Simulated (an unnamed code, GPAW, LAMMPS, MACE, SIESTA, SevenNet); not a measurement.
# SIESTA on rapidly quenched Cu25Fe41Mg18Si16 (at. %) (61 atoms): settings against a plane-wave reference

How do the settings of SIESTA change the result for rapidly quenched Cu25Fe41Mg18Si16 (at. %) (61 atoms)? A plane-wave run serves as the yardstick.

Program: SIESTA 5.4.2. Level of theory: the method is named at each step. Results are calculated unless marked as measured.

In doubt: a PseudoDojo file used here is known to give poor structures and forces (steps 2, 3), which bears on pressures, cells, forces and phonons.

**1. Starting point**

The cell holds 61 atoms: 15 Cu, 25 Fe, 11 Mg and 10 Si. Cell: a = 10.705 Å, b = 10.705 Å, c = 10.705 Å, α = 90.0°, β = 90.0°, γ = 90.0°. 61 atoms (15 Cu, 25 Fe, 11 Mg, 10 Si) placed at random at 4.82 g/cm³, melted at 2000 K for 10 ps at fixed volume with the MEAM Al-Si-Mg-Cu-Fe potential (Jelinek et al., Phys. Rev. B 85, 245102 (2012)). Quenched from 2000 K to 300 K at 6 K/ps and zero pressure, held 5 ps, then minimised at fixed cell.

The yardstick, on the same geometry:

```
method                 : Kohn-Sham DFT, PBE, PAW, plane waves (unnamed code); cutoff 420 eV, Γ point, fermi-dirac smearing of 0.05 eV, spin polarised, started with 25 parallel moments, ending at 55.3 μB in the cell; PAW set soft_2
r.m.s. force component : 0.5589 eV/Å
longest force          : 1.926 eV/Å
pressure               : 0.5131 GPa
SCF cycles             : 93
time                   : 4.9 min on 4 threads of Arm Neoverse V1, shared host
CPU time               : 20 min
```

**2. PBE, DZP, shift 0.01 Ry, mesh 500 Ry**

Method: Kohn-Sham DFT, PBE, PseudoDojo 0.4.1 norm-conserving pseudopotentials (converted to PSML), numerical atomic orbitals (DZP), diagonalisation.

The .psml files are PseudoDojo norm-conserving potentials that we converted to this format, checked against plane waves on the same files for H, C, O, Si, Ge and Ca alone.

The input, input.fdf:

```
SystemLabel cell
NumberOfAtoms 61
NumberOfSpecies 4
%block ChemicalSpeciesLabel
  1 29 Cu
  2 26 Fe
  3 12 Mg
  4 14 Si
%endblock ChemicalSpeciesLabel
LatticeConstant 1.0 Ang
%block LatticeVectors
  10.70546 0.00000 0.00000
  0.00000 10.70546 0.00000
  0.00000 0.00000 10.70546
%endblock LatticeVectors
PAO.BasisSize DZP
PAO.EnergyShift 0.01 Ry
XC.Functional GGA
XC.Authors PBE
MeshCutoff 500 Ry
%block kgrid_Monkhorst_Pack
  1 0 0 0.0
  0 1 0 0.0
  0 0 1 0.0
%endblock kgrid_Monkhorst_Pack
SolutionMethod diagon
OccupationFunction FD
ElectronicTemperature 580 K
SCF.Mixer.Method Pulay
SCF.Mixer.Weight 0.05
SCF.Mixer.History 8
SCF.Mix Hamiltonian
MaxSCFIterations 300
SCF.DM.Tolerance 1e-04
SCF.H.Tolerance 1.0e-3 eV
Spin polarized
%block DM.InitSpin
  16 2.2
  17 2.2
  18 2.2
  19 2.2
  20 2.2
  21 2.2
  22 2.2
  23 2.2
  24 2.2
  25 2.2
  26 2.2
  27 2.2
  28 2.2
  29 2.2
  30 2.2
  31 2.2
  32 2.2
  33 2.2
  34 2.2
  35 2.2
  36 2.2
  37 2.2
  38 2.2
  39 2.2
  40 2.2
%endblock DM.InitSpin
WriteForces T
Write.HirshfeldPop T
Write.VoronoiPop T
Write.DM F
Write.H F
XML.Write F
AtomicCoordinatesFormat Fractional
%block AtomicCoordinatesAndAtomicSpecies
  0.92193 0.13863 0.66796 1
  0.71158 0.09789 0.70778 1
  0.62067 0.92916 0.58738 1
  0.46700 0.82781 0.71790 1
  0.29338 0.99484 0.71551 1
  0.39362 0.93889 0.90357 1
  0.71261 0.52688 0.78541 1
  0.03142 0.68330 0.70358 1
  0.66923 0.72734 0.67688 1
  0.55245 0.10245 0.88232 1
  0.05484 0.29951 0.72142 1
  0.82351 0.31792 0.73288 1
  0.48872 0.08446 0.66176 1
  0.12180 0.11286 0.62607 1
  0.95231 0.48300 0.79444 1
  0.09435 0.18518 0.38140 2
  0.87938 0.07756 0.43625 2
  0.72875 0.24190 0.51336 2
  0.79108 0.61144 0.22327 2
  0.90000 0.16192 0.06123 2
  0.56299 0.33925 0.09717 2
  0.88796 0.23227 0.28515 2
  0.13069 0.47625 0.12944 2
  0.14896 0.56120 0.36728 2
  0.59650 0.50294 0.25400 2
  0.99471 0.42552 0.29429 2
  0.76657 0.04633 0.21915 2
  0.80302 0.38471 0.15997 2
  0.52498 0.12732 0.21889 2
  0.94089 0.30542 0.49922 2
  0.09546 0.24188 0.16173 2
  0.79326 0.42948 0.37516 2
  0.50699 0.20493 0.44417 2
  0.76407 0.33408 0.95759 2
  0.91888 0.63780 0.40377 2
  0.66953 0.26790 0.29100 2
  0.91541 0.54157 0.05327 2
  0.58286 0.41610 0.46577 2
  0.15501 0.36585 0.49670 2
  0.80958 0.49601 0.57802 2
  0.34349 0.14566 0.01933 3
  0.20371 0.50405 0.75266 3
  0.12241 0.87465 0.56360 3
  0.30520 0.24937 0.73487 3
  0.23977 0.76907 0.81319 3
  0.38846 0.92359 0.48835 3
  0.57418 0.32002 0.73890 3
  0.85510 0.89667 0.64953 3
  0.84818 0.70257 0.86004 3
  0.47140 0.57347 0.71991 3
  0.63372 0.86496 0.91077 3
  0.98910 0.35237 0.01221 4
  0.68360 0.16826 0.06754 4
  0.45905 0.33541 0.29066 4
  0.65867 0.06542 0.39672 4
  0.02202 0.52103 0.53893 4
[... 1 atom lines left out ...]
  0.69968 0.60794 0.42762 4
  0.21928 0.36369 0.29849 4
  0.68146 0.52226 0.04915 4
  0.98414 0.05380 0.23672 4
%endblock AtomicCoordinatesAndAtomicSpecies
```

Launch:

```
> OMP_NUM_THREADS=1 mpirun -np 4 siesta < input.fdf > output.txt
```

Numbers of over 12 decimals in the logs are rounded to 6 here.

The program printed:

```text
Version         : 5.4.2
reinit: System Name:
reinit: System Label: cell
NOTE on units for spin output:
{S} is the spin magnetic moment, in units of the Bohr magneton,
assuming a g-factor for the electron spin of exactly 2.
The spin magnetic moment is then numerically equal to the charge inbalance,
in units of electrons, between the spin-up and -down channels.
initatom: Reading input for the pseudopotentials and atomic orbitals ----------
Species number:   1 Atomic number:   29 Label: Cu
Species number:   2 Atomic number:   26 Label: Fe
Species number:   3 Atomic number:   12 Label: Mg
Species number:   4 Atomic number:   14 Label: Si
Ground state valence configuration (from tables):   4s01  4p00  3d10  4f00
Ground state valence configuration (from tables):   4s02  4p00  3d06  4f00
Ground state valence configuration (from tables):   3s02  3p00  3d00  4f00
Ground state valence configuration (from tables):   3s02  3p02  3d00  4f00
---- Processing specs for species: Cu
GGA--PBE XC_GGA_X_PBE--XC_GGA_C_PBE pb
Semicore shell(s) with  8 electrons included in the valence for Cu
---- Processing specs for species: Fe
GGA--PBE XC_GGA_X_PBE--XC_GGA_C_PBE pb
Semicore shell(s) with  8 electrons included in the valence for Fe
---- Processing specs for species: Mg
GGA--PBE XC_GGA_X_PBE--XC_GGA_C_PBE pb
Semicore shell(s) with  8 electrons included in the valence for Mg
---- Processing specs for species: Si
GGA--PBE XC_GGA_X_PBE--XC_GGA_C_PBE pb
Semicore shell(s): 3s 3p
Fallback to non-perturbative polarization scheme for Cu
Please see the manual if this is not desired in principle
Semicore shell(s): 3s 3p
Fallback to non-perturbative polarization scheme for Fe
Please see the manual if this is not desired in principle
Semicore shell(s): 2s 2p
Fallback to non-perturbative polarization scheme for Mg
Please see the manual if this is not desired in principle
Cu pseudopotential only contains V_ls up to l=2 -- lmxkb reset.
[... lines left out ...]
Total number of electrons:   835.000000
[... lines left out ...]
stepf: Fermi-Dirac step function
        iscf     Eharris(eV)        E_KS(eV)     FreeEng(eV)     dDmax    Ef(eV) dHmax(eV)
[... lines left out ...]
     spin moment: {S} , |S| = {        0.0        0.0   12.09146 }    12.09146
   scf:    2  -135468.914432  -171618.981558  -171619.387312  2.553723  0.663963271.873905
     spin moment: {S} , |S| = {        0.0        0.0   30.31747 }    30.31747
   scf:    3  -183837.063857  -180131.918298  -180132.477193  2.540074 -1.448335 80.043476
     spin moment: {S} , |S| = {        0.0        0.0   45.02018 }    45.02018
   scf:    4  -181245.892118  -181002.826965  -181003.268336  0.438556 -2.419542 62.718797
[...]
scf:    5  -181504.847315  -181395.207770  -181395.587897  0.278433 -2.826277 20.404145
[...]
scf:   51  -181499.252522  -181499.252531  -181499.609573  0.000045 -3.371717  0.001079
     spin moment: {S} , |S| = {        0.0        0.0   58.88180 }    58.88180
   scf:   52  -181499.252519  -181499.252525  -181499.609573  0.000031 -3.371724  0.000943
     spin moment: {S} , |S| = {        0.0        0.0   58.88193 }    58.88193
SCF Convergence by DM+H criterion
max |DM_out - DM_in|         :     0.0000308009
max |H_out - H_in|      (eV) :     0.0009432887
SCF cycle converged after 52 iterations
Using DM_out to compute the final energy and forces
siesta: E_KS(eV) =          -181499.2525
siesta: E_KS - E_eggbox =   -181499.2525
siesta: Atomic forces (eV/Ang):
     1   -1.157160   -0.792784   -0.456456
     2   -0.200679    0.277105    0.401763
     3    0.397254   -0.090511   -0.790953
[...]
60   -0.283910    1.091226   -1.426474
    61    1.048428   -1.138134   -0.598438
----------------------------------------
   Tot    0.000074    0.006860    0.006428
----------------------------------------
   Max    1.853778
   Res    0.614279    sqrt( Sum f_i^2 / 3N )
----------------------------------------
   Max    1.853778    constrained
Stress tensor Voigt[x,y,z,yz,xz,xy] (kbar):      -10.78       -8.04       27.11       -2.45        1.13        7.53
(Free)E + p*V (eV/cell)  -181501.7250
Target enthalpy (eV/cell)  -181499.6096
siesta: Program's energy decomposition (eV):
siesta: Ebs     =    -30663.632139
siesta: Eions   =    241663.338553
siesta: Ena     =     21272.787268
siesta: Ekin    =     85358.224587
siesta: Enl     =    -23627.192085
siesta: DEna    =      1506.969665
siesta: DUscf   =        57.435673
siesta: Ex      =    -23096.945494
siesta: Ec      =     -1307.193587
siesta: Exc     =    -24404.139081
siesta: Eharris =   -181499.252519
siesta: Etot    =   -181499.252525
siesta: FreeEng =   -181499.609573
siesta: Final energy (eV):
siesta:  Band Struct. =  -30663.632139
siesta:       Kinetic =   85358.224587
siesta:       Hartree =  120741.608021
siesta:         Exch. =  -23096.945494
siesta:         Corr. =   -1307.193587
siesta:   Exch.-corr. =  -24404.139081
siesta:  Ion-electron = -332004.701989
siesta:       Ion-ion =  -31190.244062
siesta:         Total = -181499.252525
siesta:         Fermi =      -3.371724
siesta: Stress tensor (static) (eV/Ang**3):
siesta:    -0.006728    0.004697    0.000705
siesta:     0.004697   -0.005018   -0.001530
siesta:     0.000705   -0.001530    0.016918
siesta: Cell volume =       1226.919303 Ang**3
siesta: Pressure (static):
siesta:                Solid            Molecule  Units
siesta:          -0.00001878         -0.00010790  Ry/Bohr**3
siesta:          -0.00172415         -0.00990699  eV/Ang**3
siesta:          -2.76238887        -15.87274158  kBar
    Orbital volume contribution        =          38.733289 eV
    (Free)E + p_basis*V_orbitals       =     -181460.876284 eV
    (Free)Eharris+ p_basis*V_orbitals  =     -181460.876278 eV
Hirshfeld Atomic Populations:
Atom #   charge [q] valence [e]      Sz [e]  Species
     1     0.124297   18.875703    0.001018  Cu
     2     0.128406   18.871594    0.010985  Cu
     3     0.153904   18.846096    0.012612  Cu
[...]
16     0.017009   15.982991    2.642988  Fe
    17    -0.011248   16.011248    2.528406  Fe
    18    -0.082253   16.082253    2.339890  Fe
[...]
41     0.033970    9.966030   -0.062244  Mg
    42    -0.036890   10.036890   -0.038629  Mg
    43    -0.050365   10.050365   -0.052153  Mg
[...]
52    -0.261254    4.261254   -0.016149  Si
    53    -0.273878    4.273878   -0.011724  Si
    54    -0.184613    4.184613   -0.009598  Si
[...]
-------------------------------------------
 Total    -0.000035               58.881934
Voronoi Atomic Populations:
Atom #   charge [q] valence [e]      Sz [e]  Species
[...]
14     0.016024   18.983976   -0.027575  Cu
    15     0.109890   18.890110   -0.034619  Cu
[...]
39    -0.026781   16.026781    2.342457  Fe
    40    -0.066793   16.066793    2.317689  Fe
[...]
50     0.060173    9.939827   -0.018077  Mg
    51     0.116523    9.883477   -0.047085  Mg
[...]
60    -0.241644    4.241644   -0.071265  Si
    61    -0.203379    4.203379   -0.246487  Si
-------------------------------------------
 Total    -0.000034               58.881934
```

Hardware: 4 MPI ranks of Arm Neoverse V1, shared host.

Banners, paths, timers and routine set-up lines are dropped from the logs unmarked, and long logs keep their key lines alone; longer cuts are marked.

Compared with the plane-wave run:

```
r.m.s. force component                  : 0.6143 eV/Å
r.m.s. difference of force components   : 150 meV/Å
longest difference of force vectors     : 495.7 meV/Å
force difference over r.m.s. force      : 26.84 %
slope of forces against the reference's : 1.068
correlation of force components         : 0.9717
pressure                                : -0.2762 GPa
pressure difference                     : -0.7893 GPa
```

This run lies far from the reference in forces at the same functional.

Length of the force difference by element (eV/Å):

```csv
element,atoms,mean,most
Cu,15,0.29,0.50
Fe,25,0.20,0.38
Mg,11,0.22,0.42
Si,10,0.25,0.36
```

The surroundings of Cu4, which has 9 bonded neighbours where the commonest count for Cu is 8, nearest first, numbered as they follow in the input and with coordinates relative to it.

```csv
atom,x,y,z,distance (Å),bonds,Hirshfeld charge (e),Fx,Fy,Fz (eV/Å)
Cu4,0.00,0.00,0.00,0.00,9,0.11,-0.01,0.59,0.09
Cu3,1.65,1.08,-1.40,2.42,7,0.15,0.40,-0.09,-0.79
Cu6,-0.79,1.19,1.99,2.45,7,0.10,0.49,0.23,-0.25
Cu9,2.16,-1.08,-0.44,2.46,8,0.16,0.09,-0.55,-0.59
Cu5,-1.86,1.79,-0.03,2.58,8,0.10,-0.35,-0.04,-0.04
Mg45,-2.43,-0.63,1.02,2.71,6,-0.06,-0.25,0.04,0.11
Mg50,0.05,-2.72,0.02,2.72,6,-0.02,0.19,0.28,-0.17
Mg51,1.78,0.40,2.06,2.76,5,-0.01,0.09,0.17,-0.16
Mg46,-0.84,1.03,-2.46,2.79,6,0.01,0.20,0.48,-0.55
Cu13,0.23,2.75,-0.60,2.82,10,0.12,0.14,0.52,0.01
```

Forces lie 27 % from the reference's.

**3. PBE, DZ, shift 0.01 Ry, mesh 500 Ry**

Method: Kohn-Sham DFT, PBE, PseudoDojo 0.4.1 norm-conserving pseudopotentials (converted to PSML), numerical atomic orbitals (DZ), diagonalisation.

Edit input.fdf of step 2 so:

```diff
@@ -15,3 +15,3 @@
 %endblock LatticeVectors
-PAO.BasisSize DZP
+PAO.BasisSize DZ
 PAO.EnergyShift 0.01 Ry
```

Launch:

```
> OMP_NUM_THREADS=1 mpirun -np 2 siesta < input.fdf > output.txt
```

The program printed:

```text
Version         : 5.4.2
reinit: System Name:
reinit: System Label: cell
NOTE on units for spin output:
{S} is the spin magnetic moment, in units of the Bohr magneton,
assuming a g-factor for the electron spin of exactly 2.
The spin magnetic moment is then numerically equal to the charge inbalance,
in units of electrons, between the spin-up and -down channels.
initatom: Reading input for the pseudopotentials and atomic orbitals ----------
Species number:   1 Atomic number:   29 Label: Cu
Species number:   2 Atomic number:   26 Label: Fe
[... lines left out ...]
SCF Convergence by DM+H criterion
[... lines left out ...]
SCF cycle converged after 54 iterations
[... lines left out ...]
   Max    3.265061
[... lines left out ...]
   Max    3.265061    constrained
Stress tensor Voigt[x,y,z,yz,xz,xy] (kbar):      -14.01       -6.90       45.49        0.11        2.26       12.00
[... lines left out ...]
siesta: FreeEng =   -181399.225737
[... lines left out ...]
siesta:         Fermi =      -2.262679
[... lines left out ...]
siesta:          -8.19402645        -21.39927195  kBar
[... lines left out ...]
Atom #   charge [q] valence [e]      Sz [e]  Species
     1     0.124240   18.875760    0.021460  Cu
     2     0.107005   18.892995    0.025043  Cu
     3     0.150304   18.849696   -0.000847  Cu
[...]
16     0.000756   15.999244    2.595089  Fe
    17    -0.005696   16.005696    2.569239  Fe
    18    -0.094555   16.094555    2.483680  Fe
[...]
41     0.116300    9.883700   -0.006948  Mg
    42     0.037452    9.962548   -0.014346  Mg
    43     0.042851    9.957149    0.004875  Mg
[...]
52    -0.304594    4.304594   -0.004936  Si
    53    -0.278277    4.278277    0.045184  Si
    54    -0.199434    4.199434    0.020559  Si
[...]
-------------------------------------------
 Total    -0.000040               59.669752
Voronoi Atomic Populations:
Atom #   charge [q] valence [e]      Sz [e]  Species
[...]
14     0.035932   18.964068   -0.023699  Cu
    15     0.137572   18.862428   -0.018387  Cu
[...]
39    -0.047996   16.047996    2.458057  Fe
    40    -0.078687   16.078687    2.469277  Fe
[...]
50     0.082983    9.917017   -0.024050  Mg
    51     0.090599    9.909401   -0.011958  Mg
[...]
60    -0.361445    4.361445   -0.050547  Si
    61    -0.303845    4.303845   -0.257577  Si
-------------------------------------------
 Total    -0.000039               59.669752
```

Compared with the plane-wave run:

```yaml
r_m_s_force_component: 0.8574 eV/Å
r_m_s_difference_of_force_components: 486.9 meV/Å
longest_difference_of_force_vectors: 1656 meV/Å
force_difference_over_r_m_s_force: 87.11 %
slope_of_forces_against_the_reference_s: 1.297
correlation_of_force_components: 0.8456
pressure: -0.8194 GPa
pressure_difference: -1.333 GPa
```

This is a coarse setting, run to see what it loses.

Against the first run (27 %), the force difference from the reference is 87 %, with 786 basis functions against 989: the smaller basis costs accuracy.

**4. All runs compared**

Differences are against the plane-wave reference, forces as r.m.s. over components; share is that over the reference's r.m.s. force, slope the least-squares factor from reference forces to these. Total energies of different programs have different zeros and aren't compared.

```csv
run,"Δ force, r.m.s. (meV/Å)",share (%),slope,Δ pressure (GPa),cores,CPU time,memory (GiB)
reference,-,-,-,-,4,20 min,3.3
"SIESTA PBE, DZP, shift 0.01 Ry, mesh 500 Ry",150,26.8,1.068,-0.789,4,-,-
"SIESTA PBE, DZ, shift 0.01 Ry, mesh 500 Ry (coarse)",487,87.1,1.297,-1.33,2,-,-
```

Rows marked coarse were listed beforehand as settings not expected to be converged; some can still land near the reference.

CPU time is summed over cores on a shared host, where runs went side by side, so it is rough.

**5. Outcome**

| Item | Value |
| --- | --- |
| nearest in forces | SIESTA PBE, DZP, shift 0.01 Ry, mesh 500 Ry, 27 % |

In words: The PBE run in local orbitals, coarse settings apart, differs by 27 % (SIESTA PBE, DZP, shift 0.01 Ry, mesh 500 Ry); basis, grid and potentials can all enter. Runs with settings chosen to be coarse differ by 87 % (SIESTA PBE, DZ, shift 0.01 Ry, mesh 500 Ry), their programs' other errors included. A potential file of the SIESTA runs is in doubt, which bears on their forces and pressure. In the spin-polarised runs the search for a state of lower energy was switched off. The quench rate of 6 K/ps is many orders above laboratory rates, so the cell is likely richer in defects and strain than a real sample. The network of bonds at the start is that of the classical potential that made the cell, and needn't be the one that DFT or experiment would give. The run was spin polarised, started with 25 parallel moments, ending at 55.3 μB in the cell; that starting order needn't be the real material's, and it bears on forces, charges and levels. The reference's stress is far from hydrostatic: its diagonal is 1.6, 1.5, -1.5 GPa, compression counted positive. The electronic-structure runs sample only Γ, in a cell whose shortest periodic width is 11 Å, which is coarse for a cell with partly filled levels.

[Also dropped from logs without a mark: logging warnings of Python, and SIESTA's first energy breakdown and zero terms.]

[Logs are printed without paths, hosts, clocks, repeated set-up lines and the standing remarks that a program may print on its own settings, such as how far it seeks lower states.]

[Hosts, paths, dates, database ids (printed as entryN), source tags and the programs' standing remarks are cut or masked in the printed files.]
